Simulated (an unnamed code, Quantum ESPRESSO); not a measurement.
# GdS (Fm-3m): zone-centre phonons, part 2 of 2

Which modes does GdS (Fm-3m) have at the zone centre?

Quantum ESPRESSO 7.5; DFT PBEsol, scalar-relativistic, plane waves, PseudoDojo norm-conserving, 4f in core pseudopotentials.

So far. Step 2 (A probe with smearing): No gap opens on this mesh, so smearing is kept; the start stands at -4.6 GPa. Step 4 (Ground state): The cell stands at -0.15 GPa, close enough for phonons. The relaxed cell has a = 5.504 Å (conventional setting).

## (5) Zone-centre response

At q = 0 one unit cell holds all displacements; symmetry groups them into irreducible representations that are solved one by one. With smeared occupations no response to a homogeneous field can be asked.

File ph.in:

```
phonons
 &inputph
    prefix='x',
    outdir='./tmp',
    fildyn='g.dyn',
    tr2_ph=1.0d-18,
    alpha_mix(1)=0.4,
    nmix_ph=8,
 /
0.000000000 0.000000000 0.000000000
```

Launch:

```
$ OMP_NUM_THREADS=1 mpirun -n 2 ph.x -nk 2 -in ph.in > ph.out
```

Numbers of over 12 decimals in the logs are rounded to 6 here.

What it wrote:

```text
[banners, grids, parts of the stress and lines that vanish by symmetry left out]
[banner, memory and clock lines left out]
Program PHONON v.7.5

     ./tmp/x.save/

     IMPORTANT: XC functional enforced from input :
     Exchange-correlation= PBESOL
                           (   1   4  10   8   0   0   0)
     Any further DFT definition will be discarded
     Please, verify this is what you really want

     G-vector sticks info

     Reading collected, re-writing distributed wavefunctions in ./tmp/

     Number and degeneracy of irreps per q-point
       N         xq(1)         xq(2)         xq(3)   N irreps
       1   0.000000000   0.000000000   0.000000000       2
        3   3

     Calculation of q =    0.0000000   0.0000000   0.0000000

Possibly too few bands at point    1   0.00000   0.00000   0.00000

     phonons

     bravais-lattice index     =            0
     lattice parameter (alat)  =       7.3552  a.u.
     unit-cell volume          =     281.3630 (a.u.)^3
     number of atoms/cell      =            2
     number of atomic types    =            2
     kinetic-energy cut-off    =      44.0000  Ry
     charge density cut-off    =     176.0000  Ry
     convergence threshold     =      1.0E-18
     beta                      =       0.4000
     number of iterations used =            8
     Exchange-correlation= PBESOL
                           (   1   4  10   8   0   0   0)

     celldm(1)=    7.35519  celldm(2)=    0.00000  celldm(3)=    0.00000
     celldm(4)=    0.00000  celldm(5)=    0.00000  celldm(6)=    0.00000

     crystal axes: (cart. coord. in units of alat)
               a(1) = ( -0.7071  0.0000  0.7071 )
               a(2) = (  0.0000  0.7071  0.7071 )
               a(3) = ( -0.7071  0.7071  0.0000 )

     reciprocal axes: (cart. coord. in units 2 pi/alat)
               b(1) = ( -0.7071 -0.7071  0.7071 )
               b(2) = (  0.7071  0.7071  0.7071 )
               b(3) = ( -0.7071  0.7071 -0.7071 )

     Atoms inside the unit cell:

     Cartesian axes

     site n.  atom      mass           positions (alat units)
        1  Gd    157.2500   tau(    1) = (    0.00000    0.00000    0.00000  )
        2  S      32.0600   tau(    2) = (   -0.70711    0.70711    0.70711  )

     Computing dynamical matrix for
                    q = (   0.0000000   0.0000000   0.0000000 )

     49 Sym.Ops. (with q -> -q+G )

     G cutoff =  241.1798  (  11017 G-vectors)     FFT grid: ( 32, 32, 32)

     number of k points=    72  Marzari-Vanderbilt smearing, width (Ry)=  0.0200
                       cart. coord. in units 2pi/alat
        k(    1) = (   0.0000000   0.0000000   0.0000000), wk =   0.0011574
        k(    2) = (  -0.0589256   0.0589256  -0.0589256), wk =   0.0092593
        k(    3) = (  -0.1178511   0.1178511  -0.1178511), wk =   0.0092593
        [... further k-points left out ...]

     PseudoPot. # 1 for Gd read from file:
     ./pseudo/Gd.upf
     Pseudo is Norm-conserving + core correction, Zval = 11.0
     Using radial grid of 1776 points,  7 beta functions with:
                l(1) =   0
                l(2) =   0
                l(3) =   1
                l(4) =   1
                l(5) =   2
                l(6) =   2
                l(7) =   3

     PseudoPot. # 2 for S  read from file:
     ./pseudo/S.upf
     Pseudo is Norm-conserving + core correction, Zval =  6.0
     Using radial grid of 1146 points,  6 beta functions with:
                l(1) =   0
                l(2) =   0
                l(3) =   1
                l(4) =   1
                l(5) =   2
                l(6) =   2

     Mode symmetry, O_h (m-3m)  point group:

     Atomic displacements:
     There are    2 irreducible representations

     Representation     1      3 modes -  To be done

     Representation     2      3 modes -  To be done

     Alpha used in Ewald sum =   1.7000

     Representation #   1 modes #   1   2   3

     Self-consistent Calculation
      thresh= 1.000E-02 alpha_mix =  0.400 |ddv_scf|^2 =  3.781E-07
      thresh= 6.149E-05 alpha_mix =  0.400 |ddv_scf|^2 =  1.997E-08
      thresh= 1.413E-05 alpha_mix =  0.400 |ddv_scf|^2 =  1.152E-09
      thresh= 3.394E-06 alpha_mix =  0.400 |ddv_scf|^2 =  1.769E-11
      thresh= 4.206E-07 alpha_mix =  0.400 |ddv_scf|^2 =  5.247E-13
      thresh= 7.243E-08 alpha_mix =  0.400 |ddv_scf|^2 =  8.850E-14
      thresh= 2.975E-08 alpha_mix =  0.400 |ddv_scf|^2 =  4.201E-16
      thresh= 2.050E-09 alpha_mix =  0.400 |ddv_scf|^2 =  2.024E-18
      thresh= 1.423E-10 alpha_mix =  0.400 |ddv_scf|^2 =  3.695E-19

     End of self-consistent calculation

     Convergence has been achieved

     Representation #   2 modes #   4   5   6

     Self-consistent Calculation
      thresh= 1.000E-02 alpha_mix =  0.400 |ddv_scf|^2 =  1.275E-06
      thresh= 1.129E-04 alpha_mix =  0.400 |ddv_scf|^2 =  8.672E-08
      thresh= 2.945E-05 alpha_mix =  0.400 |ddv_scf|^2 =  2.952E-09
      thresh= 5.434E-06 alpha_mix =  0.400 |ddv_scf|^2 =  1.446E-10
      thresh= 1.202E-06 alpha_mix =  0.400 |ddv_scf|^2 =  1.646E-12
      thresh= 1.283E-07 alpha_mix =  0.400 |ddv_scf|^2 =  2.737E-13
      thresh= 5.232E-08 alpha_mix =  0.400 |ddv_scf|^2 =  2.156E-15
      thresh= 4.644E-09 alpha_mix =  0.400 |ddv_scf|^2 =  4.478E-18
      thresh= 2.116E-10 alpha_mix =  0.400 |ddv_scf|^2 =  6.111E-19

     End of self-consistent calculation

     Convergence has been achieved

     Number of q in the star =    1
     List of q in the star:
          1   0.000000000   0.000000000   0.000000000

     Diagonalizing the dynamical matrix

     q = (    0.000000000   0.000000000   0.000000000 )

 **************************************************************************
     freq (    1) =      -0.187141 [THz] =      -6.242344 [cm-1]
     freq (    2) =      -0.187141 [THz] =      -6.242344 [cm-1]
     freq (    3) =      -0.187141 [THz] =      -6.242344 [cm-1]
     freq (    4) =       8.450323 [THz] =     281.872443 [cm-1]
     freq (    5) =       8.450323 [THz] =     281.872443 [cm-1]
     freq (    6) =       8.450323 [THz] =     281.872443 [cm-1]
 **************************************************************************

     Mode symmetry, O_h (m-3m)  point group:

     freq (   1-   3) =         -6.2  [cm-1]   --> T_1u G_15  G_4- I
     freq (   4-   6) =        281.9  [cm-1]   --> T_1u G_15  G_4- I
```

Numbers from this step:

```
largest acoustic frequency at the zone centre before the sum rule : -6.24 cm⁻¹
highest optical zone-centre mode (no LO-TO term)                  : 281.9 cm⁻¹
lowest optical zone-centre mode                                   : 281.9 cm⁻¹
```

Optical modes; normalised displacements of the dynamical-matrix file. Modes at Γ, with each element's share of the kinetic energy:

```tsv
mode	frequency (cm⁻¹)	symmetry	Gd %	S %
1	281.9	T1u	17	83
2	281.9	T1u	17	83
3	281.9	T1u	17	83
```

Displacements in mode 2 (281.9 cm⁻¹), the largest set to 1:
```
Gd1 -0.06 -0.20 -0.04
S2   0.27  1.00  0.20
```

The acoustic modes at Γ come out as far as 6.2 cm⁻¹ from zero, where they should vanish, a small numerical error.

## (6) Modes with the sum rule

A rigid shift of the crystal must cost nothing, but grids and finite bases break this; the acoustic sum rule is imposed before the matrix is diagonalised again.

File dynmat.in:

```
 &input
    fildyn='g.dyn',
    asr='simple',
 /
```

Launch:

```
$ dynmat.x -in dynmat.in > dynmat.out
```

What it wrote:

```text
[banner, memory and clock lines left out]
Program DYNMAT v.7.5

     Reading Dynamical Matrix from file g.dyn
     ...Force constants read
     ...epsilon and Z* not read (not found on file)
     A direction for q was not specified:TO-LO splitting will be absent

     Polarizability (A^3 units)
     multiply by 1.000000 for Clausius-Mossotti correction
         0.000000    0.000000    0.000000
         0.000000    0.000000    0.000000
         0.000000    0.000000    0.000000

     IR activities are in (D/A)^2/amu units

# mode   [cm-1]    [THz]      IR
    1     -0.00   -0.0000    0.0000
    2     -0.00   -0.0000    0.0000
    3     -0.00   -0.0000    0.0000
    4    282.10    8.4572    0.0000
    5    282.10    8.4572    0.0000
    6    282.10    8.4572    0.0000
```

This step gave:

| Property | Result |
| --- | --- |
| highest optical zone-centre mode (no LO-TO term) | 282.1 cm⁻¹ |
| lowest optical zone-centre mode | 282.1 cm⁻¹ |

Zone-centre frequencies as printed; negative means imaginary. Modes:

```tsv
mode	frequency (cm⁻¹)
1	0
2	0
3	0
4	282.1
5	282.1
6	282.1
```

The rule moves no optical mode by more than 0.3 cm⁻¹.

## (7) Sum rules set otherwise: a sum rule for molecules or wires on a crystal

This rule also removes rotations, which suits molecules and not a crystal; it is tried to see the harm.

File dynmat.in:

```
 &input
    fildyn='g.dyn',
    asr='zero-dim',
 /
```

Launch:

```
$ dynmat.x -in dynmat.in > dynmat.out
```

What it wrote:

```text
[banner, memory and clock lines left out]
Program DYNMAT v.7.5

     Reading Dynamical Matrix from file g.dyn
     ...Force constants read
     ...epsilon and Z* not read (not found on file)
     Acoustic Sum Rule: || Z*(ASR) - Z*(orig)|| =    0.000000E+00
     Acoustic Sum Rule: ||dyn(ASR) - dyn(orig)||=    4.532969E-01
     A direction for q was not specified:TO-LO splitting will be absent

     Polarizability (A^3 units)
     multiply by 1.000000 for Clausius-Mossotti correction
         0.000000    0.000000    0.000000
         0.000000    0.000000    0.000000
         0.000000    0.000000    0.000000

     IR activities are in (D/A)^2/amu units

# mode   [cm-1]    [THz]      IR
    1     -0.00   -0.0000    0.0000
    2     -0.00   -0.0000    0.0000
    3      0.00    0.0000    0.0000
    4      0.00    0.0000    0.0000
    5      0.00    0.0000    0.0000
    6    281.98    8.4535    0.0000
```

The run ended normally, but on settings that are not sound.

The fault: a sum rule for molecules or wires on a crystal; 2 optical modes are projected out to zero frequency, as if they were rotations.

For a crystal the rule has to be 'simple' or 'crystal'.

Zone-centre frequencies as printed; negative means imaginary. Modes:

```tsv
mode	frequency (cm⁻¹)
1	0
2	0
3	0
4	0
5	0
6	282
```

## (8) Sum rules set otherwise (asr no)

Without the rule the raw error of the acoustic modes shows.

File dynmat.in:

```
 &input
    fildyn='g.dyn',
    asr='no',
 /
```

Launch:

```
$ dynmat.x -in dynmat.in > dynmat.out
```

What it wrote:

```text
[banner, memory and clock lines left out]
Program DYNMAT v.7.5

     Reading Dynamical Matrix from file g.dyn
     ...Force constants read
     ...epsilon and Z* not read (not found on file)
     A direction for q was not specified:TO-LO splitting will be absent

     Polarizability (A^3 units)
     multiply by 1.000000 for Clausius-Mossotti correction
         0.000000    0.000000    0.000000
         0.000000    0.000000    0.000000
         0.000000    0.000000    0.000000

     IR activities are in (D/A)^2/amu units

# mode   [cm-1]    [THz]      IR
    1     -6.24   -0.1871    0.0000
    2     -6.24   -0.1871    0.0000
    3     -6.24   -0.1871    0.0000
    4    281.87    8.4503    0.0000
    5    281.87    8.4503    0.0000
    6    281.87    8.4503    0.0000
```

This step gave:

* highest optical zone-centre mode (no LO-TO term): 281.9 cm⁻¹
* lowest optical zone-centre mode: 281.9 cm⁻¹

Zone-centre frequencies as printed; negative means imaginary. Modes:

```tsv
mode	frequency (cm⁻¹)
1	-6.24
2	-6.24
3	-6.24
4	281.9
5	281.9
6	281.9
```

Against the first rule no mode moves by more than 6.3 cm⁻¹.

## (9) Cross-check with the unnamed code

A second program on the same cell, potentials, cutoff and meshes tests the implementation of the phonon response, not its convergence. Its k mesh is centred on Γ.

This step: DFT PBEsol, scalar-relativistic, plane waves, norm-conserving pseudopotentials, 4f in core (unnamed code).

File input.yaml:

```yaml
crystal:
  lattice:
    - [-2.752200802, 0.0, 2.752200802]
    - [0.0, 2.752200802, 2.752200802]
    - [-2.752200802, 2.752200802, 0.0]
  atoms:
    - { symbol: Gd, position: [0.0, 0.0, 0.0] }
    - { symbol: S, position: [0.5, 0.5, 0.5] }
kpoints:
  mp_grid: { grid: [12, 12, 12] }
hamiltonian:
  xc: pbesol
  pseudopotentials:
    kind: nc
    paw: { Gd: "pseudopotentials/pbe/nc/lanthanide_3plus/Gd.nc.paw" }
    accuracy: standard
scf:
  occupations: { method: cold, width: 0.27211 }
output:
  eigenvalues: true
basis:
  ecutwfc: 598.65
phonons:
  method: dfpt
```

Launch:

```
$ dft run input.yaml --threads 2 --pin off --max-ram 4096MiB --backend cpu --events-out ev --progress --plain --runs-dir out
```

What it wrote:

```text
Warning: basis.ecutwfc = 598.65 eV is below the records' recommended 707.496042 eV, and the density's cutoff is lower with it unless basis.ecutrho_ratio is high enough to keep the records' density cutoff: compare with a run at a higher cutoff
Warning: <dir> the record states the generating functional pbe (its physics header spells it `PBE`), which answers neither for hamiltonian.xc's functional nor for the pbesol family's — results may be inconsistent (PPs are generated against a specific XC)
Engine: dft, aarch64-unknown-linux-gnu
Pseudopotentials: kind: nc
Pseudopotential: Gd, nc, valence charge 11, recommended cutoff 707.496042 eV (normal), <dir>
Pseudopotential: S, nc, valence charge 6, recommended cutoff 707.496042 eV (normal), S.nc.paw (PseudoDojo's, or run here from an input of PseudoDojo's; its table is named by hamiltonian.pseudopotentials.accuracy)
Functional definition: PBEsol
  exchange = pbesol_x
  correlation = pbesol_c
Crystal: 2 atoms, lattice volume = 41.694 Å³
Basis set: ecut = 598.65 eV, 1411 PW (Γ), exchange–correlation on 64×64×64 points (8 copies of the dense FFT grid, shifted against one another)
Bands: 13, of which v1, the nominal top of the filled ones, is band 9 counted from 1 (8 counted from 0)
Symmetry: 48 space group operations
k-points: 163 of 1728 (irreducible under 8 space group operations, time reversal used)
Non-local potential: Gd, projectors of the file, l = 0: 2, l = 1: 2, l = 2: 2, l = 3: 1
Non-local potential: S, projectors of the file, l = 0: 2, l = 1: 2, l = 2: 2
Initial density: superposition of atomic densities (chi_scale 0.1, normalization cell, long waves kept (reshape's long-wave potential 0.00 eV rms))
Initial wavefunctions: pseudopotential atomic-orbital guess
Functional: x = pbesol(κ = 0.804, μ = 0.123457), c = pbesol(β = 0.046)
SCF iter   1: F=—  HF=-1433.744683 eV  |F-HF|=—  |Δ(HF+E_count)|=         —  Δρ=2.36e-2  dr2=2.68e-1  ethr=3.10e-3  ⟨swp⟩=7.2  Hψ=38670  notcnv=0
automatic band count: the SCF goes on with 17 bands, as 13 were too few: they end inside the smearing window of the response
preconditioner: auto → Kerker (q_TF=auto, 2.349 Å⁻¹)  [metal: Δε(μ)=0.125 eV  Ē_g=11.743 eV  σ=0.272 eV  W_gap=0.31  n_scr=14 (ndim 8)  ℏωp=17.3 eV  f_vac=0.000  D(μ)=0.73/eV (n_scr^D=0)]
SCF iter   2: F=—  HF=-1433.680483 eV  |F-HF|=—  |Δ(HF+E_count)|=   6.42e-2  S|Δr|=    0.00e0  Δρ=1.22e-2  dr2=6.81e-2  ethr=1.58e-3  ⟨swp⟩=1.9  Hψ=4644  notcnv=0  defer=2
SCF iter   3: F=—  HF=-1433.660300 eV  |F-HF|=—  |Δ(HF+E_count)|=   2.02e-2  S|Δr|=    0.00e0  Δρ=2.64e-3  dr2=4.12e-3  ethr=4.01e-4  ⟨swp⟩=2.5  Hψ=3397  notcnv=0  defer=4
SCF iter   4: F=—  HF=-1433.659507 eV  |F-HF|=—  |Δ(HF+E_count)|=   7.92e-4  S|Δr|=    0.00e0  Δρ=4.70e-4  dr2=6.22e-5  ethr=2.42e-5  ⟨swp⟩=2.6  Hψ=3839  notcnv=0  defer=4
SCF iter   5: F=—  HF=-1433.659517 eV  |F-HF|=—  |Δ(HF+E_count)|=   9.55e-6  S|Δr|=    0.00e0  Δρ=1.01e-4  dr2=4.00e-6  ethr=3.66e-7  ⟨swp⟩=2.5  Hψ=3837  notcnv=0  defer=4
SCF iter   6: F=—  HF=-1433.659519 eV  |F-HF|=—  |Δ(HF+E_count)|=   2.53e-6  S|Δr|=    0.00e0  Δρ=1.98e-5  dr2=1.26e-7  ethr=2.35e-8  ⟨swp⟩=2.3  Hψ=3240  notcnv=0  defer=4
SCF iter   7: F=—  HF=-1433.659519 eV  |F-HF|=—  |Δ(HF+E_count)|=   5.86e-8  S|Δr|=    0.00e0  Δρ=2.53e-6  dr2=1.45e-9  ethr=7.40e-10  ⟨swp⟩=2.5  Hψ=4232  notcnv=0  defer=222
SCF iter   8: F=—  HF=-1433.659519 eV  |F-HF|=—  |Δ(HF+E_count)|=  1.92e-10  S|Δr|=    0.00e0  Δρ=2.77e-7  dr2=3.71e-11  ethr=8.55e-12  ⟨swp⟩=2.7  Hψ=3823  notcnv=0  defer=229
SCF iter   9: F=-1433.659519 eV  HF=-1433.659519 eV  |F-HF|=2.27e-13  |Δ(HF+E_count)|=  1.93e-10  S|Δr|=    0.00e0  Δρ=3.84e-8  dr2=3.59e-13  ethr=1.00e-12  ⟨swp⟩=15.4  Hψ=24219  notcnv=0
SCF 1 converged in 9 iterations: F = -1433.659519 eV  dr2 = 3.59e-13
DFPT response loops at Γ: preconditioner auto → Kerker (q_TF=auto, 2.349 Å⁻¹) (partly filled bands, converged f_vac=0.000); β = 1.00, the filter's whole step (`scf.mixing.beta` (0.50) is not read by the response loops under this deck's `scf.mixing.preconditioner`; to damp them name `kerker` or `kerker_dos`, under which they read `scf.mixing.beta`, and type it under 1.00, their step now; both keys bind the ground state too); Broyden in place of MSR1
SCF converged after 9 iterations
Stability not checked: this state was not tested for a lower state beside it, because cold or Methfessel-Paxton smearing, or corrected tetrahedra, fill the levels in a way that the test cannot read (fill_not_monotonic; see scf.lower_state_search)
Free energy (F): -1433.659519 eV
Harris-Foulkes:  -1433.659519 eV  (|F-HF|=2.27e-13)
Internal energy: -1433.661211 eV  (E = F + TS)
E sigma→0 (E₀):  -1433.660083 eV
Entropy (-TS):   0.001691 eV (0.846 meV/atom)
Fermi energy:    12.840311 eV
Step filling:    the computed levels leave a gap of 0.0676 eV = 0.2 smearing widths at the electron count; against every level under it full and every level over it empty, smearing changes F+E_penalty+E_count by +2.350 meV and its σ→0 estimate by +1.786 meV
--- Per-component energies (eV) ---
  E_band       = -65.593014
  E_kinetic    = 382.319071
  E_local      = -550.968443  (includes V_loc(G=0)·N_el)
  E_nonlocal   = 80.731435
  E_hartree    = 151.018465
  E_xc         = -367.073614
  E_vxc        = -279.712005  (∫ρ·V_xc dr)
  E_ewald      = -1129.688125
  E_smearing   = 0.001691  (= −TS)
  E_closure    = 0.000000  (closes the sum)
  Σ components = -1433.659519   (vs F -1433.659519, Δ=0.00e0)
--- Band table (eV; the first three rows and the last of 163) ---
  k-point 0: bands = [... 5 lower, 9.6079, 9.6079, 9.6079, 12.6080, 12.6080, 12.6080, 13.5383, 13.5383, ... 4 higher]
  k-point 1: bands = [... 5 lower, 9.1794, 9.3619, 9.3619, 12.7132, 12.7642, 12.7642, 13.9158, 13.9158, ... 4 higher]
  k-point 2: bands = [... 5 lower, 8.2775, 8.8393, 8.8393, 12.9033, 13.1788, 13.1788, 14.8734, 14.8734, ... 4 higher]
  k-point 162: bands = [... 5 lower, 7.8037, 9.0318, 9.0318, 10.3560, 14.9287, 16.2286, 17.1635, 17.1635, ... 4 higher]
--- Phonons (Γ-DFPT): 2 representative perturbations + reference, on 163 of 1728 k-points (Σ response iterations 7) ---
  k mesh reduced under 8 symmetry operations, with k and −k counted as one. Each operation leaves every solved perturbation unchanged. A smaller set is not used because it would not reduce the number of displacements times k-points to solve
  ASR residual: 2.819e-5 → 0.000e0 eV/Å²; symmetrization residual: 3.074e-6 eV/Å²
  ASR residual per site (eV/Å²): 2.32e-5 2.82e-5
  Γ frequencies (cm⁻¹): 0.00 0.00 0.00 282.18 282.18 282.18
  non-analytic LO–TO correction: not included (Born effective charges unavailable; polar crystals: no LO–TO splitting at Γ)
```

It took 42 s on 2 threads; peak memory 0.68 GiB.

Read from the output:

| Quantity | Value |
| --- | --- |
| sum-rule residual before enforcement | 2.82e-5 eV/Å² |
| highest optical zone-centre mode (no LO-TO term) | 282.2 cm⁻¹ |
| lowest optical zone-centre mode | 282.2 cm⁻¹ |

## (10) Side by side: QE PseudoDojo and the unnamed code, PseudoDojo

Worked out from the results:

```
root-mean-square difference : 0.08 cm⁻¹
largest difference          : 0.08 cm⁻¹
```

Frequencies side by side, by row:

```tsv
q (reciprocal lattice)	mode	QE PseudoDojo (cm⁻¹)	unnamed code, PseudoDojo (cm⁻¹)
0 0 0	1	0	0
0 0 0	2	0	0
0 0 0	3	0	0
0 0 0	4	282.1	282.2
0 0 0	5	282.1	282.2
0 0 0	6	282.1	282.2
```

At the zone centre the largest difference (acoustic modes at Γ apart) is 0.03 % of the highest mode.

## (11) Outcome

```yaml
space_group_after_relaxation: Fm-3m
volume_per_atom: 20.8 Å³
highest_optical_zone_centre_mode_no_lo_to_term: 282.1 cm⁻¹
imaginary_optical_modes_at_the_zone_centre_no_q_mesh_in_this_session: none
largest_difference_from_dft_pseudodojo: 0.08 cm⁻¹
```

**Reading.** At the PBEsol level the optical modes of GdS (Fm-3m) at the zone centre lie at 282 cm⁻¹. QE PseudoDojo and the unnamed code, PseudoDojo agree to 0.08 cm⁻¹ (0.03 % of the highest mode compared) on all solved modes but the acoustic ones at Γ, without the LO-TO term. These are harmonic frequencies at zero temperature: anharmonic shifts and linewidths and thermal expansion are left out. Spin-orbit coupling is left out, which can matter for the heavy elements here. In a metal the frequencies hang on the k mesh and the smearing, most of all near Kohn anomalies. The runs are without spin polarisation, although the cell has an odd electron count or an open d or f shell, so a magnetic state was not tested. The 4f electrons are frozen in the core as for a trivalent ion, in files made for PBE, so their moments and any magnetic order are left out. The relaxation ran at 44 Ry, under the 52 Ry recommended for these files; the stress of so short a basis can leave the cell about one per cent too small. The unnamed code warns that the cutoff lies 15 % under the one recommended for these files; agreement at one cutoff is not convergence. The structure comes from a database and need not be the phase that is stable at ambient conditions.

[Host names and launcher messages were left out of these logs when they were recorded.]

[Logs are printed without paths, hosts, clocks, repeated set-up lines and the standing remarks that a program may print on its own settings, such as how far it seeks lower states.]

[Hosts, paths, dates, database ids (printed as entryN), source tags and the programs' standing remarks are cut or masked in the printed files.]
